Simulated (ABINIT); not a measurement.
CsSnI3 (Pm-3m), treated twice.

Symmetry: Pm-3m, No. 221, cubic system. The conventional cell has a = 6.286 Å, b = 6.286 Å, c = 6.286 Å, α = 90.00°, β = 90.00°, γ = 90.00°. Nearest to Cs lie 12 I at 4.45 Å. Nearest to Sn lie 6 I at 3.14 Å. Nearest to I lie 2 Sn at 3.14 Å and 4 Cs at 4.45 Å. Farther neighbours and most contacts between anions are not listed.

```xyz
5
Lattice="6.2862 0.0000 0.0000 0.0000 6.2862 0.0000 0.0000 0.0000 6.2862" Properties=species:S:1:pos:R:3 pbc="T T T"
Cs    3.1431    3.1431    3.1431
Sn    0.0000    0.0000    0.0000
I     3.1431    0.0000    0.0000
I     0.0000    0.0000    3.1431
I     0.0000    3.1431    0.0000
```

The cell and positions are those that the Materials Project relaxed with its own functionals (PBE, PBE+U or r2SCAN), kept fixed. Spin-orbit coupling is left out unless a run names it.

The first (ABINIT, G0W0 on PBE, norm-conserving files, 2×2×2 mesh, 195 bands, screening to 87.1 eV, Godby-Needs plasmon pole) moved the gap on the mesh from 0.48 eV to 0.88 eV.

Question: What gap does the second give (ABINIT, self-consistent COHSEX on PBE, norm-conserving files, 2×2×2 mesh, 195 bands, screening to 87.1 eV, static, carried to self-consistency)?

1.47 eV, that is +0.59 eV from the first. The static self-energy lacks the factor Z, and iterating it weakens the screening, so it overshoots.

The 2×2×2 mesh is coarse for this cell, which bears on the long-range parts of exchange and screening.

This is the ideal cubic cell; many perovskites, halides above all, are cubic only on average, and local tilts or off-centring can widen the gap.

Measured cost of this study's runs, whether or not they are used above (ABINIT, PBE, CsSnI3, 5 atoms, cutoff 38 Ha), on shared hosts:

| run | k-mesh | bands | screening cutoff | frequencies | hardware | runs | wall time |
| --- | --- | --- | --- | --- | --- | --- | --- |
| SCF | 4×4×4 | – | – | – | 8 MPI ranks of Arm Neoverse N1 | 1 | 5.1 min |
| states at fixed density | 2×2×2 | 213 | – | – | 4 MPI ranks × 2 threads of Arm Neoverse N1 | 1 | 5.1 min |
| screening | 2×2×2 | 195 | 3.2 Ha | plasmon pole | 8 MPI ranks of Arm Neoverse N1 | 1 | 4.3 min |
| G0W0 self-energy | 2×2×2 | 195 | 3.2 Ha | plasmon pole | 8 MPI ranks of Arm Neoverse N1 | 1 | 42 s |
| self-consistent COHSEX self-energy, one cycle | 2×2×2 | 195 | 3.2 Ha | – | 8 MPI ranks of Arm Neoverse N1 | 7 | 4.4 to 5.3 min each |
| screening, one cycle | 2×2×2 | 195 | 3.2 Ha | – | 8 MPI ranks of Arm Neoverse N1 | 12 | 75 s to 3 min each |

Each time is that of one step. Some steps read the files of earlier runs, which need not all be listed here.

[Paths, hosts, dates, memory and timing lines, banners, echoed tables and standing remarks are left out of the program output.]

[Logs are printed without paths, hosts, clocks, repeated set-up lines and the standing remarks that a program may print on its own settings, such as how far it seeks lower states.]

[Runs of the session that timed out or met a known fault of the program may be left out.]

[Hosts, paths, dates, database ids (printed as entryN), source tags and the programs' standing remarks are cut or masked in the printed files.]

[G0W0 gaps are taken among the corrected bands and points alone; a level outside them can change the order at an edge.]

[Where the unnamed code stands beside ABINIT at settings called matched, ABINIT's density can come from a denser mesh and the files from another edition; pairs whose starting gaps differed by over 0.03 eV were left out, so agreement reads better than it is.]
